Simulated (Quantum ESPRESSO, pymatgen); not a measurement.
# Al2O3 (corundum): a ladder of relaxations against experiment, part 2 of 2

A determination of Al2O3 (corundum) (doi:10.1107/S1600576714003379, 2014; from the Crystallography Open Database) has the symmetry R-3c by its coordinates and, in the standard setting, a = 4.7582 Å, c = 12.9897 Å, at 298 K. The entry comes from a compilation or from a paper whose title names another subject. Of 10 other database entries left by a screen for date, conditions and known doubts (one for each paper, copies merged, outliers from papers on other subjects dropped), 10 agree within 0.3 % on the edges; their volumes differ by -0.2 to +0.5 %. An edge of 4.76026 Å at 300 K is reported in pmc:8703277. The database also has entries of this formula in Pna2_1 and C2/m, which weren't examined. The calculations give a static lattice, without the thermal and zero-point expansion that the measured cell holds, so a cell somewhat smaller than measured can be the better one. How near does each level of theory come, and at what cost?

Plane-wave DFT relaxations.

So far, conv a (Å): step 2 (PBE, the base run (Quantum ESPRESSO, GBRV 1.5 ultrasoft)) 4.82; step 3 (PBEsol) 4.78; step 4 (LDA) 4.74.

### Step 5. vdW-DF-cx

Level of this step: DFT, vdW-DF-cx, plane waves, GBRV 1.5 ultrasoft potentials, scalar-relativistic, no spin, cell and ions relaxed at zero pressure, no thermal or zero-point expansion (Quantum ESPRESSO).

vdW-DF-cx is a nonlocal functional that holds dispersion in the density itself; it runs on the PBE potentials.

pw.in reads:

```
&control
  calculation = 'vc-relax'
  pseudo_dir = './'
  outdir = './tmp'
  disk_io = 'none'
  tstress = .true.
  tprnfor = .true.
  forc_conv_thr = 3.89e-04
  etot_conv_thr = 1.0e-4
  nstep = 60
/
&system
  ibrav = 0
  nat = 10
  ntyp = 2
  ecutwfc = 40
  ecutrho = 240
  occupations = 'smearing'
  smearing = 'fd'
  degauss = 0.00367
  input_dft = 'vdw-df-cx'
/
&electrons
  conv_thr = 5.0e-08
  mixing_beta = 0.4
  electron_maxstep = 120
/
&ions
/
&cell
  press_conv_thr = 0.15
/
ATOMIC_SPECIES
  Al 26.982 al_pbe_v1.uspp.F.UPF
  O 15.999 o_pbe_v1.2.uspp.F.UPF
CELL_PARAMETERS angstrom
  2.37907600 1.37356017 4.32990000
  -2.37907600 1.37356017 4.32990000
  0.00000000 -2.74712034 4.32990000
ATOMIC_POSITIONS crystal
  Al 0.35229000 0.35229000 0.35229000
  Al 0.14771000 0.14771000 0.14771000
  Al 0.64771000 0.64771000 0.64771000
  Al 0.85229000 0.85229000 0.85229000
  O 0.55621000 0.94379000 0.25000000
  O 0.25000000 0.55621000 0.94379000
  O 0.94379000 0.25000000 0.55621000
  O 0.44379000 0.05621000 0.75000000
  O 0.75000000 0.44379000 0.05621000
  O 0.05621000 0.75000000 0.44379000
K_POINTS automatic
  7 7 7 0 0 0
```

The run is started by

```console
$ OMP_NUM_THREADS=1 mpirun -n 8 pw.x -nk 8 -in pw.in > pw.x.log
```

What it wrote:

```text
[banner, memory and clock lines left out]
Program PWSCF v.7.5 starts

          URL

     IMPORTANT: XC functional enforced from input :
     Exchange-correlation= VDW-DF-CX
                           (   1   4  27   0   1   0   0)
     Any further DFT definition will be discarded
     Please, verify this is what you really want

     Message from routine setup:
     using ibrav=0 with symmetry is DISCOURAGED, use correct ibrav instead

[...]
Message from routine punch:
     Nothing written, as per user request (disk_io='none')

     [... timings left out ...]
Note: The following floating-point exceptions are signalling: IEEE_UNDERFLOW_FLAG
Note: The following floating-point exceptions are signalling: IEEE_UNDERFLOW_FLAG
Note: The following floating-point exceptions are signalling: IEEE_UNDERFLOW_FLAG
[...]
Note: The following floating-point exceptions are signalling: IEEE_UNDERFLOW_FLAG
Note: The following floating-point exceptions are signalling: IEEE_UNDERFLOW_FLAG
[key lines of the parts left out:]
!    total energy              =    -221.87501300 Ry
the Fermi energy is    11.9788 ev
convergence has been achieved in  11 iterations
```

Run time: 2.6 min. Hardware: 8 MPI ranks of Arm Neoverse N1, shared host; peak memory 1.3 GiB.

Conventional cell: a = 4.7909 Å (+0.69 %), c = 13.0544 Å (+0.50 %); volume 8.650 Å³ an atom.

vdW-DF-cx: volume error +1.9 %, against +3.6 % for PBE; the edges move by 0.66 % at most.

### Step 6. PBE, fixed cell

Holding the measured cell shows how hard the functional pushes on it, and relaxing the atoms shows whether the given positions are at rest.

pw.in, as its differences from that of step 5:

```diff
@@ -1,3 +1,3 @@
 &control
-  calculation = 'vc-relax'
+  calculation = 'relax'
   pseudo_dir = './'
@@ -20,3 +20,2 @@
   degauss = 0.00367
-  input_dft = 'vdw-df-cx'
 /
@@ -28,5 +27,2 @@
 &ions
-/
-&cell
-  press_conv_thr = 0.15
 /
```

What it wrote:

```text
[banner, memory and clock lines left out]
Program PWSCF v.7.5 starts

          URL

     Message from routine setup:
     using ibrav=0 with symmetry is DISCOURAGED, use correct ibrav instead

     G-vector sticks info

     bravais-lattice index     =            0
     lattice parameter (alat)  =       9.6902  a.u.
     unit-cell volume          =     572.9038 (a.u.)^3
     number of atoms/cell      =           10
[...]
End of BFGS Geometry Optimization

     Final energy             =    -221.9302442029 Ry

     File ./tmp/pwscf.bfgs deleted, as requested
Begin final coordinates

ATOMIC_POSITIONS (crystal)
[...]
O                0.7500000000        0.4434651017        0.0565348983
O                0.0565348983        0.7500000000        0.4434651017
End final coordinates

     Message from routine punch:
     Nothing written, as per user request (disk_io='none')

     [... timings left out ...]
[key lines of the parts left out:]
!    total energy              =    -221.93024420 Ry
the Fermi energy is    12.4580 ev
convergence has been achieved in   5 iterations
```

It took 61 s on 8 MPI ranks; peak memory 0.65 GiB; 7.5 min of CPU time.

Fixed cell: the pressure is +9.0 GPa, so this level wants a larger cell; atoms move by 0.003 Å at most.

### Step 7. rVV10

rVV10 joins a stiff exchange to a nonlocal correlation term; it runs on the PBE potentials.

pw.in, as its differences from that of step 6:

```diff
@@ -1,3 +1,3 @@
 &control
-  calculation = 'relax'
+  calculation = 'vc-relax'
   pseudo_dir = './'
@@ -20,2 +20,3 @@
   degauss = 0.00367
+  input_dft = 'rvv10'
 /
@@ -27,2 +28,5 @@
 &ions
+/
+&cell
+  press_conv_thr = 0.15
 /
```

What it wrote:

```text
[banner, memory and clock lines left out]
Program PWSCF v.7.5 starts

          URL

     IMPORTANT: XC functional enforced from input :
     Exchange-correlation= RVV10
                           (   1   4  13   4  26   0   0)
     Any further DFT definition will be discarded
     Please, verify this is what you really want

     Message from routine setup:
     using ibrav=0 with symmetry is DISCOURAGED, use correct ibrav instead

     G-vector sticks info
[...]
Total force =     0.000083     Total SCF correction =     0.000007

     Computing stress (Cartesian axis) and pressure

          total   stress  (Ry/bohr**3)                   (kbar)     P=        1.10
[...]
-0.00000000   0.00000769   0.00000000           -0.00        1.13        0.00
  -0.00000000   0.00000000   0.00000707           -0.00        0.00        1.04

     Message from routine punch:
     Nothing written, as per user request (disk_io='none')

     [... timings left out ...]
[key lines of the parts left out:]
!    total energy              =    -222.52155197 Ry
the Fermi energy is    11.5709 ev
convergence has been achieved in  11 iterations
```

The job ended after 3 min (8 MPI ranks; peak memory 1.3 GiB; 23 min of CPU time).

Conventional cell: a = 4.8332 Å (+1.58 %), c = 13.1694 Å (+1.38 %); volume 8.881 Å³ an atom.

rVV10: volume error +4.6 %, against +3.6 % for PBE; the edges move by 0.35 % at most.

### Step 8. rev-vdW-DF2

rev-vdW-DF2 pairs the second vdW-DF kernel with a softer exchange; it runs on the PBE potentials.

pw.in, as its differences from that of step 7:

```diff
@@ -20,3 +20,3 @@
   degauss = 0.00367
-  input_dft = 'rvv10'
+  input_dft = 'vdw-df2-b86r'
 /
```

What it wrote:

```text
[banner, memory and clock lines left out]
Program PWSCF v.7.5 starts

          URL

     IMPORTANT: XC functional enforced from input :
     Exchange-correlation= VDW-DF2-B86R
                           (   1   4  26   0   2   0   0)
     Any further DFT definition will be discarded
     Please, verify this is what you really want

     Message from routine setup:
     using ibrav=0 with symmetry is DISCOURAGED, use correct ibrav instead

[...]
Message from routine punch:
     Nothing written, as per user request (disk_io='none')

     [... timings left out ...]
Note: The following floating-point exceptions are signalling: IEEE_UNDERFLOW_FLAG
Note: The following floating-point exceptions are signalling: IEEE_UNDERFLOW_FLAG
Note: The following floating-point exceptions are signalling: IEEE_UNDERFLOW_FLAG
[...]
Note: The following floating-point exceptions are signalling: IEEE_UNDERFLOW_FLAG
Note: The following floating-point exceptions are signalling: IEEE_UNDERFLOW_FLAG
[key lines of the parts left out:]
!    total energy              =    -222.26512401 Ry
the Fermi energy is    11.8142 ev
convergence has been achieved in  11 iterations
```

Elapsed: 2.8 min, on 8 MPI ranks; peak memory 1.3 GiB; 21 min of CPU time.

Conventional cell: a = 4.8019 Å (+0.92 %), c = 13.0851 Å (+0.73 %); volume 8.710 Å³ an atom.

rev-vdW-DF2: volume error +2.6 %, against +3.6 % for PBE; the edges move by 0.43 % at most.

### Step 9. PBE (QE, PseudoDojo)

Quantum ESPRESSO runs PBE again with another set of potentials, PseudoDojo 0.4.1 norm-conserving, and a cutoff of 1143 eV that wasn't tested.

pw.in, as its differences from that of step 8:

```diff
@@ -15,4 +15,4 @@
   ntyp = 2
-  ecutwfc = 40
-  ecutrho = 240
+  ecutwfc = 84
+  ecutrho = 336
   occupations = 'smearing'
@@ -20,3 +20,2 @@
   degauss = 0.00367
-  input_dft = 'vdw-df2-b86r'
 /
@@ -33,4 +32,4 @@
 ATOMIC_SPECIES
-  Al 26.982 al_pbe_v1.uspp.F.UPF
-  O 15.999 o_pbe_v1.2.uspp.F.UPF
+  Al 26.982 Al.upf
+  O 15.999 O.upf
 CELL_PARAMETERS angstrom
```

What it wrote:

```text
[banner, memory and clock lines left out]
Program PWSCF v.7.5 starts

          URL

     Message from routine setup:
     using ibrav=0 with symmetry is DISCOURAGED, use correct ibrav instead

     G-vector sticks info

     bravais-lattice index     =            0
     lattice parameter (alat)  =       9.6902  a.u.
     unit-cell volume          =     572.9038 (a.u.)^3
     number of atoms/cell      =           10
[...]
Total force =     0.000236     Total SCF correction =     0.000007

     Computing stress (Cartesian axis) and pressure

          total   stress  (Ry/bohr**3)                   (kbar)     P=        0.34
[...]
-0.00000000   0.00000224   0.00000000           -0.00        0.33        0.00
   0.00000000  -0.00000000   0.00000242            0.00       -0.00        0.36

     Message from routine punch:
     Nothing written, as per user request (disk_io='none')

     [... timings left out ...]
[key lines of the parts left out:]
!    total energy              =    -218.24424207 Ry
the Fermi energy is    12.0178 ev
convergence has been achieved in  11 iterations
```

The job ended after 7 min (8 MPI ranks; peak memory 1.1 GiB; 52 min of CPU time).

Conventional cell: a = 4.8003 Å (+0.88 %), c = 13.0985 Å (+0.84 %); volume 8.713 Å³ an atom.

PBE (QE, PseudoDojo): volume error +2.6 %, against +3.6 % for PBE; the edges move by 0.33 % at most; the session doesn't test why.

### Step 10. Side by side

```
                 run  Δa (%)  Δc (%)     c/a  ΔV (%)  largest atom shift from the start (Å)  wall time
                 PBE   +1.22   +1.16  2.7285    +3.6                                  0.001    3.4 min
              PBEsol   +0.45   +0.30  2.7257    +1.2                                  0.002    2.6 min
                 LDA   -0.38   -0.56  2.7248    -1.3                                  0.003    2.2 min
           vdW-DF-cx   +0.69   +0.50  2.7248    +1.9                                  0.001    2.6 min
               rVV10   +1.58   +1.38  2.7248    +4.6                                  0.007      3 min
         rev-vdW-DF2   +0.92   +0.73  2.7250    +2.6                                  0.001    2.8 min
PBE (QE, PseudoDojo)   +0.88   +0.84  2.7287    +2.6                                  0.003      7 min
```

The measured c/a is 2.7300. Shifts are changes of fractional coordinates times the final cell. Quantum ESPRESSO times are on 8 MPI ranks of Arm Neoverse N1, shared host.

### Step 11. Outcome

```json
{"measured volume": "8.490 Å³ an atom", "range over the levels shown, base settings": "-1.3 to +4.6 %", "a, PBEsol": "4.7798 Å (measured 4.7582 Å)", "c, PBEsol": "13.0281 Å (measured 12.9897 Å)"}
```

What this shows: Among the levels shown here at base settings, second runs of a level in another program or with other potentials apart, nearest the measured volume is PBEsol (+1.2 %) and furthest rVV10 (+4.6 %). Thermal and zero-point motion add to the measured volume, from a few tenths of a percent in stiff or open networks to a few percent in soft salts, soft metals and crystals of the lightest elements, and a static lattice lacks it, so the fair target lies somewhat below the measured value, by an amount that wasn't calculated. The other entries differ from the reference by up to 0.5 % in volume. The order among levels that lie close together is therefore not settled, and convergence was looked at for the base level at most. LDA and PBE bracket the measured volume, as they mostly do. PBE (QE, PseudoDojo) lands -1.0 points from the PBE run with GBRV potentials (single edges by up to 0.3 %); the session doesn't test why. Among the Quantum ESPRESSO levels shown, wall times run from 2.2 min (LDA) to 3.4 min (PBE); they depend on the number of relaxation steps and on a shared host as well as on the functional. The series held 8 more runs that this account leaves out, of which 2 used unsound settings on purpose. A further level at base settings is among them, so «nearest», «furthest» and the ranges hold for the levels shown alone.

[Logs are printed without paths, hosts, clocks, repeated set-up lines and the standing remarks that a program may print on its own settings, such as how far it seeks lower states.]

[Hosts, paths, dates, database ids (printed as entryN), source tags and the programs' standing remarks are cut or masked in the printed files.]

[Quantum ESPRESSO's closing line is left out.]
